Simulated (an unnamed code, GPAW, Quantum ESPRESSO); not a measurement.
# Simulated XPS, UPS and emission spectra of TiS2, part 5 of 9

What would valence photoemission of TiS2 look like, and what sets its shape?

unnamed code, Quantum ESPRESSO 7.5 and GPAW 26.7.0; DFT, PBEsol, plane-wave PAW, default files, scalar-relativistic (the session's first sound run).

So far. Step 2 (The base run): At this lattice the functional leaves a pressure of -3.0 GPa, which narrows the bands against the functional's own equilibrium. At the Fermi level the DOS is 0.27 states/eV a cell, a small value. Step 5 (The same cell in Quantum ESPRESSO): The run ends at a pressure of -3.04 GPa, with forces up to 0.27 eV/Å.

## 7. Projected DOS and spectra

Level of this step: DFT, PBEsol, plane waves, ultrasoft GBRV pseudopotentials, scalar-relativistic (Quantum ESPRESSO).

projwfc.x splits the states by atom and shell, which the spectra need, since each shell has its own cross section.

Input file projwfc.in:

```
&projwfc
  prefix = 'pes'
  outdir = './tmp'
  filpdos = 'pes'
  ngauss = 0
  degauss = 0.00735
  DeltaE = 0.05
  Emin = -22.45
  Emax = 17.55
/
```

On the command line:

```sh
OMP_NUM_THREADS=1 mpirun -n 4 projwfc.x -nk 4 -in projwfc.in > projwfc.out
```

The log of the run:

```text
[banner, memory and clock lines left out]
Program PROJWFC v.7.5 starts

          URL

     ./tmp/pes.save/

     IMPORTANT: XC functional enforced from input :
     Exchange-correlation= PBESOL
                           (   1   4  10   8   0   0   0)
     Any further DFT definition will be discarded
     Please, verify this is what you really want

     G-vector sticks info

     Check: negative core charge=   -0.000003

     negative rho (up, down):  4.120E-03 0.000E+00

     Gaussian broadening (read from input): ngauss,degauss=   0    0.007350

     Calling projwave ....

  Problem Sizes
  natomwfc =           54
  nbnd     =           58
  nkstot   =          138
  npwx     =         5981
  nkb      =          162

     Atomic states used for projection
     (read from pseudopotential files):

     state #   1: atom   1 (Ti ), wfc  1 (l=0 m= 1)
     state #   2: atom   1 (Ti ), wfc  2 (l=1 m= 1)
     state #   3: atom   1 (Ti ), wfc  2 (l=1 m= 2)
     state #   4: atom   1 (Ti ), wfc  2 (l=1 m= 3)
     state #   5: atom   1 (Ti ), wfc  3 (l=0 m= 1)
     state #   6: atom   1 (Ti ), wfc  4 (l=2 m= 1)
     state #   7: atom   1 (Ti ), wfc  4 (l=2 m= 2)
     state #   8: atom   1 (Ti ), wfc  4 (l=2 m= 3)
     state #   9: atom   1 (Ti ), wfc  4 (l=2 m= 4)
     state #  10: atom   1 (Ti ), wfc  4 (l=2 m= 5)
     state #  11: atom   2 (Ti ), wfc  1 (l=0 m= 1)
     state #  12: atom   2 (Ti ), wfc  2 (l=1 m= 1)
     state #  13: atom   2 (Ti ), wfc  2 (l=1 m= 2)
     state #  14: atom   2 (Ti ), wfc  2 (l=1 m= 3)
     state #  15: atom   2 (Ti ), wfc  3 (l=0 m= 1)
     state #  16: atom   2 (Ti ), wfc  4 (l=2 m= 1)
[...]
state #  23: atom   3 (Ti ), wfc  2 (l=1 m= 2)
     state #  24: atom   3 (Ti ), wfc  2 (l=1 m= 3)
     state #  25: atom   3 (Ti ), wfc  3 (l=0 m= 1)
     state #  26: atom   3 (Ti ), wfc  4 (l=2 m= 1)
     state #  27: atom   3 (Ti ), wfc  4 (l=2 m= 2)
     state #  28: atom   3 (Ti ), wfc  4 (l=2 m= 3)
     state #  29: atom   3 (Ti ), wfc  4 (l=2 m= 4)
     state #  30: atom   3 (Ti ), wfc  4 (l=2 m= 5)
     state #  31: atom   4 (S  ), wfc  1 (l=0 m= 1)
     state #  32: atom   4 (S  ), wfc  2 (l=1 m= 1)
     state #  33: atom   4 (S  ), wfc  2 (l=1 m= 2)
     state #  34: atom   4 (S  ), wfc  2 (l=1 m= 3)
     state #  35: atom   5 (S  ), wfc  1 (l=0 m= 1)
     state #  36: atom   5 (S  ), wfc  2 (l=1 m= 1)
     state #  37: atom   5 (S  ), wfc  2 (l=1 m= 2)
     state #  38: atom   5 (S  ), wfc  2 (l=1 m= 3)
     state #  39: atom   6 (S  ), wfc  1 (l=0 m= 1)
     state #  40: atom   6 (S  ), wfc  2 (l=1 m= 1)
     state #  41: atom   6 (S  ), wfc  2 (l=1 m= 2)
     state #  42: atom   6 (S  ), wfc  2 (l=1 m= 3)
     state #  43: atom   7 (S  ), wfc  1 (l=0 m= 1)
     state #  44: atom   7 (S  ), wfc  2 (l=1 m= 1)
     state #  45: atom   7 (S  ), wfc  2 (l=1 m= 2)
     state #  46: atom   7 (S  ), wfc  2 (l=1 m= 3)
     state #  47: atom   8 (S  ), wfc  1 (l=0 m= 1)
     state #  48: atom   8 (S  ), wfc  2 (l=1 m= 1)
     state #  49: atom   8 (S  ), wfc  2 (l=1 m= 2)
     state #  50: atom   8 (S  ), wfc  2 (l=1 m= 3)
     state #  51: atom   9 (S  ), wfc  1 (l=0 m= 1)
     state #  52: atom   9 (S  ), wfc  2 (l=1 m= 1)
     state #  53: atom   9 (S  ), wfc  2 (l=1 m= 2)
     state #  54: atom   9 (S  ), wfc  2 (l=1 m= 3)

 k =   0.0000000000  0.0000000000  0.0000000000
==== e(   1) =   -51.85584 eV ====
     psi = 0.979*[#  21]+0.007*[#  32]+0.007*[#  52]+0.003*[#  25]+0.002*[#  31]
          +0.002*[#  51]
    |psi|^2 = 1.000
==== e(   2) =   -51.83735 eV ====
     psi = 0.490*[#   1]+0.490*[#  11]+0.004*[#  40]+0.004*[#  44]+0.003*[#  36]
          +0.003*[#  48]+0.001*[#   5]+0.001*[#  15]+0.001*[#  35]
    |psi|^2 = 1.000
==== e(   3) =   -51.83735 eV ====
     psi = 0.489*[#   1]+0.489*[#  11]+0.004*[#  36]+0.004*[#  48]+0.004*[#  40]
          +0.004*[#  44]+0.001*[#   5]+0.001*[#  15]
    |psi|^2 = 1.000
==== e(   4) =   -28.19300 eV ====
     psi = 0.989*[#  22]+0.004*[#  31]+0.004*[#  51]
    |psi|^2 = 0.999
==== e(   5) =   -28.17423 eV ====
     psi = 0.495*[#   2]+0.495*[#  12]+0.002*[#  35]+0.002*[#  39]+0.002*[#  43]
          +0.002*[#  47]
    |psi|^2 = 0.999
==== e(   6) =   -28.17419 eV ====
     psi = 0.495*[#   2]+0.495*[#  12]+0.002*[#  35]+0.002*[#  39]+0.002*[#  43]
          +0.002*[#  47]
    |psi|^2 = 0.999
==== e(   7) =   -28.13953 eV ====
     psi = 0.498*[#  23]+0.498*[#  24]
    |psi|^2 = 0.999
==== e(   8) =   -28.13953 eV ====
     psi = 0.498*[#  23]+0.498*[#  24]
    |psi|^2 = 0.999
==== e(   9) =   -28.12331 eV ====
     psi = 0.249*[#   3]+0.249*[#   4]+0.249*[#  13]+0.249*[#  14]
    |psi|^2 = 0.999
==== e(  10) =   -28.12331 eV ====
     psi = 0.249*[#   3]+0.249*[#   4]+0.249*[#  13]+0.249*[#  14]
    |psi|^2 = 0.999
==== e(  11) =   -28.12331 eV ====
     psi = 0.249*[#   3]+0.249*[#   4]+0.249*[#  13]+0.249*[#  14]
    |psi|^2 = 0.999
==== e(  12) =   -28.12331 eV ====
     psi = 0.249*[#   3]+0.249*[#   4]+0.249*[#  13]+0.249*[#  14]
    |psi|^2 = 0.999
==== e(  13) =    -8.00388 eV ====
     psi = 0.196*[#  35]+0.196*[#  47]+0.168*[#   5]+0.168*[#  15]+0.126*[#  39]
          +0.126*[#  43]+0.004*[#   1]+0.004*[#  11]+0.003*[#  40]+0.003*[#  44]
          +0.002*[#  25]+0.001*[#  31]+0.001*[#  51]
    |psi|^2 = 1.000
==== e(  14) =    -7.91415 eV ====
     psi = 0.334*[#  25]+0.320*[#  31]+0.320*[#  51]+0.009*[#  21]+0.006*[#  32]
          +0.006*[#  52]+0.001*[#  35]+0.001*[#  47]
    |psi|^2 = 1.000
==== e(  15) =    -7.86747 eV ====
     psi = 0.176*[#  39]+0.176*[#  43]+0.166*[#   5]+0.166*[#  15]+0.144*[#  35]
          +0.144*[#  47]+0.007*[#  36]+0.007*[#  48]+0.005*[#   1]+0.005*[#  11]
          +0.003*[#  40]+0.003*[#  44]
    |psi|^2 = 1.000
==== e(  16) =    -6.78149 eV ====
     psi = 0.279*[#  39]+0.279*[#  43]+0.209*[#  35]+0.209*[#  47]+0.005*[#  36]
          +0.005*[#  48]+0.004*[#   2]+0.004*[#  12]+0.001*[#   5]+0.001*[#  15]

    |psi|^2 = 0.996
[...]
psi = 0.485*[#  31]+0.485*[#  51]+0.008*[#  22]+0.004*[#  35]+0.004*[#  47]
          +0.003*[#  39]+0.003*[#  43]+0.001*[#  32]+0.001*[#  52]
[...]
psi = 0.256*[#  35]+0.256*[#  47]+0.229*[#  39]+0.229*[#  43]+0.008*[#  31]
          +0.008*[#  51]+0.004*[#   2]+0.004*[#  12]
[...]
psi = 0.229*[#  36]+0.229*[#  48]+0.130*[#  40]+0.130*[#  44]+0.067*[#   6]
          +0.067*[#  16]+0.020*[#  39]+0.020*[#  43]+0.019*[#   5]+0.019*[#  15]
          +0.012*[#  32]+0.012*[#  52]+0.009*[#  35]+0.009*[#  47]+0.005*[#   1]
          +0.005*[#  11]+0.004*[#  26]+0.001*[#  25]
[...]
psi = 0.335*[#  32]+0.335*[#  52]+0.160*[#  26]+0.039*[#  25]+0.037*[#  31]
[...]
psi = 0.249*[#   3]+0.249*[#   4]+0.249*[#  13]+0.249*[#  14]
[...]
psi = 0.249*[#   3]+0.249*[#   4]+0.249*[#  13]+0.249*[#  14]
[...]
+0.002*[#  35]+0.002*[#  47]
[...]
+0.001*[#   5]+0.001*[#  15]
[...]
+0.004*[#  35]+0.004*[#  47]+0.001*[#  32]+0.001*[#  52]
[...]
+0.004*[#  12]+0.004*[#  31]+0.004*[#  51]
[...]
+0.005*[#  11]+0.002*[#  26]
[...]
+0.001*[#   5]+0.001*[#  15]+0.001*[#  39]+0.001*[#  43]
[...]
+0.032*[#  18]
[...]
+0.008*[#  53]+0.008*[#  54]+0.004*[#  27]+0.004*[#  28]
[...]
+0.008*[#  53]+0.008*[#  54]+0.004*[#  27]+0.004*[#  28]
[...]
+0.002*[#   7]+0.002*[#   8]+0.002*[#  17]+0.002*[#  18]
[...]
+0.002*[#   7]+0.002*[#   8]+0.002*[#  17]+0.002*[#  18]
[...]
+0.031*[#  48]+0.005*[#   6]+0.005*[#  16]+0.002*[#  22]
[...]
+0.002*[#  53]+0.002*[#  54]
[...]
+0.002*[#  53]+0.002*[#  54]
[...]
psi = 0.321*[#  27]+0.321*[#  28]+0.155*[#  29]+0.155*[#  30]
[...]
psi = 0.321*[#  27]+0.321*[#  28]+0.155*[#  29]+0.155*[#  30]
[...]
+0.001*[#  39]+0.001*[#  43]
[...]
k =   0.0000000000  0.0000000000 -0.0847384383
[...]
psi = 0.989*[#  22]+0.004*[#  31]+0.004*[#  51]
[...]
psi = 0.498*[#  23]+0.498*[#  24]
[...]
psi = 0.498*[#  23]+0.498*[#  24]
[...]
psi = 0.249*[#   3]+0.249*[#   4]+0.249*[#  13]+0.249*[#  14]
[...]
psi = 0.249*[#   3]+0.249*[#   4]+0.249*[#  13]+0.249*[#  14]
[...]
psi = 0.249*[#   3]+0.249*[#   4]+0.249*[#  13]+0.249*[#  14]
[...]
psi = 0.249*[#   3]+0.249*[#   4]+0.249*[#  13]+0.249*[#  14]
[...]
+0.003*[#  35]+0.003*[#  47]
[...]
+0.001*[#   5]+0.001*[#  15]
[...]
k =   0.0000000000  0.0641500299  0.0000000000
[...]
psi = 0.989*[#  22]+0.004*[#  31]+0.004*[#  51]
[...]
psi = 0.498*[#  23]+0.498*[#  24]
[...]
psi = 0.498*[#  23]+0.498*[#  24]
[...]
k =   0.0000000000  0.0641500299  0.0423692192
[...]
psi = 0.989*[#  22]+0.004*[#  31]+0.004*[#  51]
[...]
psi = 0.498*[#  23]+0.498*[#  24]
[...]
psi = 0.498*[#  23]+0.498*[#  24]
[...]
psi = 0.249*[#   3]+0.249*[#   4]+0.249*[#  13]+0.249*[#  14]
[...]
psi = 0.249*[#   3]+0.249*[#   4]+0.249*[#  13]+0.249*[#  14]
[...]
psi = 0.249*[#   3]+0.249*[#   4]+0.249*[#  13]+0.249*[#  14]
[...]
psi = 0.249*[#   3]+0.249*[#   4]+0.249*[#  13]+0.249*[#  14]
[...]
k =   0.0000000000  0.0641500299 -0.0847384383
[...]
psi = 0.989*[#  22]+0.004*[#  31]+0.004*[#  51]
[...]
psi = 0.498*[#  23]+0.498*[#  24]
[...]
psi = 0.498*[#  23]+0.498*[#  24]
[...]
psi = 0.249*[#   3]+0.249*[#   4]+0.249*[#  13]+0.249*[#  14]
[...]
psi = 0.249*[#   3]+0.249*[#   4]+0.249*[#  13]+0.249*[#  14]
[...]
psi = 0.249*[#   3]+0.249*[#   4]+0.249*[#  13]+0.249*[#  14]
[...]
psi = 0.249*[#   3]+0.249*[#   4]+0.249*[#  13]+0.249*[#  14]
[...]
+0.002*[#  34]+0.002*[#  53]+0.002*[#  54]
[...]
+0.001*[#   8]+0.001*[#  17]+0.001*[#  18]
[...]
+0.001*[#  52]+0.001*[#  39]+0.001*[#  43]
[...]
+0.047*[#  18]+0.002*[#  39]+0.002*[#  43]
[...]
+0.118*[#  54]+0.096*[#  27]+0.096*[#  28]
[...]
+0.049*[#  18]
[...]
+0.003*[#  36]+0.003*[
[... cut ...]
 5]+0.011*[#  15]+0.002*[#  32]
[...]
+0.001*[#  14]
[...]
+0.002*[#  47]+0.001*[#  26]
[...]
+0.008*[#  43]
[...]
+0.001*[#  50]
[...]
+0.001*[#  24]
[...]
+0.002*[#  12]+0.001*[#  32]+0.001*[#  52]
[...]
+0.002*[#  29]+0.002*[#  30]
[...]
+0.001*[#  45]+0.001*[#  46]
[...]
+0.002*[#  45]+0.002*[#  46]
[...]
+0.002*[#  41]+0.002*[#  42]+0.002*[#  45]+0.002*[#  46]
[...]
+0.002*[#  29]+0.002*[#  30]
[...]
+0.001*[#  51]
[...]
+0.002*[#  32]+0.002*[#  52]+0.002*[#  35]+0.002*[#  47]
[...]
+0.003*[#  29]+0.003*[#  30]+0.003*[#  32]+0.003*[#  52]
[...]
+0.001*[#  41]+0.001*[#  42]+0.001*[#  45]+0.001*[#  46]
[...]
+0.001*[#  50]+0.001*[#  27]+0.001*[#  28]
[...]
+0.001*[#   1]+0.001*[#  11]+0.001*[#  29]+0.001*[#  30]
[...]
+0.001*[#  30]+0.001*[#  35]+0.001*[#  47]
[...]
+0.001*[#   1]+0.001*[#  11]
[...]
+0.001*[#   1]+0.001*[#  11]+0.001*[#  39]+0.001*[#  43]
[...]
+0.004*[#  45]+0.004*[#  46]+0.004*[#  40]+0.004*[#  44]+0.003*[#  37]
          +0.003*[#  38]+0.003*[#  49]+0.003*[#  50]+0.002*[#  33]+0.002*[#  34]
          +0.002*[#  53]+0.002*[#  54]+0.001*[#  39]+0.001*[#  43]
[...]
psi = 0.010*[#  25]+0.002*[#  33]+0.002*[#  34]+0.002*[#  53]+0.002*[#  54]
          +0.001*[#   6]+0.001*[#  16]+0.001*[#  41]+0.001*[#  42]+0.001*[#  45]
          +0.001*[#  46]
    |psi|^2 = 0.040

 k =  -0.2222222222  0.4490502094 -0.0423692192
==== e(   1) =   -51.84403 eV ====
     psi = 0.981*[#  21]+0.004*[#  33]+0.004*[#  34]+0.004*[#  53]+0.004*[#  54]
          +0.002*[#  25]
    |psi|^2 = 1.000
==== e(   2) =   -51.82552 eV ====
     psi = 0.490*[#   1]+0.490*[#  11]+0.002*[#  37]+0.002*[#  38]+0.002*[#  41]
          +0.002*[#  42]+0.002*[#  45]+0.002*[#  46]+0.002*[#  49]+0.002*[#  50]

    |psi|^2 = 1.000
==== e(   3) =   -51.82552 eV ====
     psi = 0.490*[#   1]+0.490*[#  11]+0.002*[#  37]+0.002*[#  38]+0.002*[#  41]
          +0.002*[#  42]+0.002*[#  45]+0.002*[#  46]+0.002*[#  49]+0.002*[#  50]

    |psi|^2 = 1.000
==== e(   4) =   -28.24376 eV ====
     psi = 0.491*[#  23]+0.491*[#  24]+0.004*[#  32]+0.004*[#  52]+0.002*[#  31]
          +0.002*[#  51]+0.001*[#  33]+0.001*[#  34]+0.001*[#  53]+0.001*[#  54]

    |psi|^2 = 0.999
==== e(   5) =   -28.22791 eV ====
     psi = 0.246*[#   3]+0.246*[#   4]+0.246*[#  13]+0.246*[#  14]+0.002*[#  36]
          +0.002*[#  40]+0.002*[#  44]+0.002*[#  48]+0.001*[#  35]+0.001*[#  39]
          +0.001*[#  43]+0.001*[#  47]
    |psi|^2 = 0.999
==== e(   6) =   -28.22790 eV ====
     psi = 0.246*[#   3]+0.246*[#   4]+0.246*[#  13]+0.246*[#  14]+0.002*[#  36]
          +0.002*[#  40]+0.002*[#  44]+0.002*[#  48]+0.001*[#  35]+0.001*[#  39]
          +0.001*[#  43]+0.001*[#  47]
    |psi|^2 = 0.999
==== e(   7) =   -28.19250 eV ====
     psi = 0.492*[#  23]+0.492*[#  24]+0.005*[#  22]+0.001*[#  33]+0.001*[#  34]
          +0.001*[#  53]+0.001*[#  54]+0.001*[#  32]+0.001*[#  52]
    |psi|^2 = 0.999
==== e(   8) =   -28.17644 eV ====
     psi = 0.246*[#   3]+0.246*[#   4]+0.246*[#  13]+0.246*[#  14]+0.002*[#
```

Numbers from this step:

* share of occupied states in no projected shell: 0.0116 of the occupied states in the window
* DOS at the Fermi level: 0.6974 states/eV/cell

(Continued in part 6 of 9.)

[Logs are printed without paths, hosts, clocks, repeated set-up lines and the standing remarks that a program may print on its own settings, such as how far it seeks lower states.]

[Hosts, paths, dates, database ids (printed as entryN), source tags and the programs' standing remarks are cut or masked in the printed files.]

[Maps of the electrostatic potential energy from the unnamed code leave out the sawtooth potential of an applied field or a dipole correction, so their vacuum need not be flat; work functions include it.]

[Peak lists hold at most the 14 tallest peaks of each spectrum; further lines can be left out.]
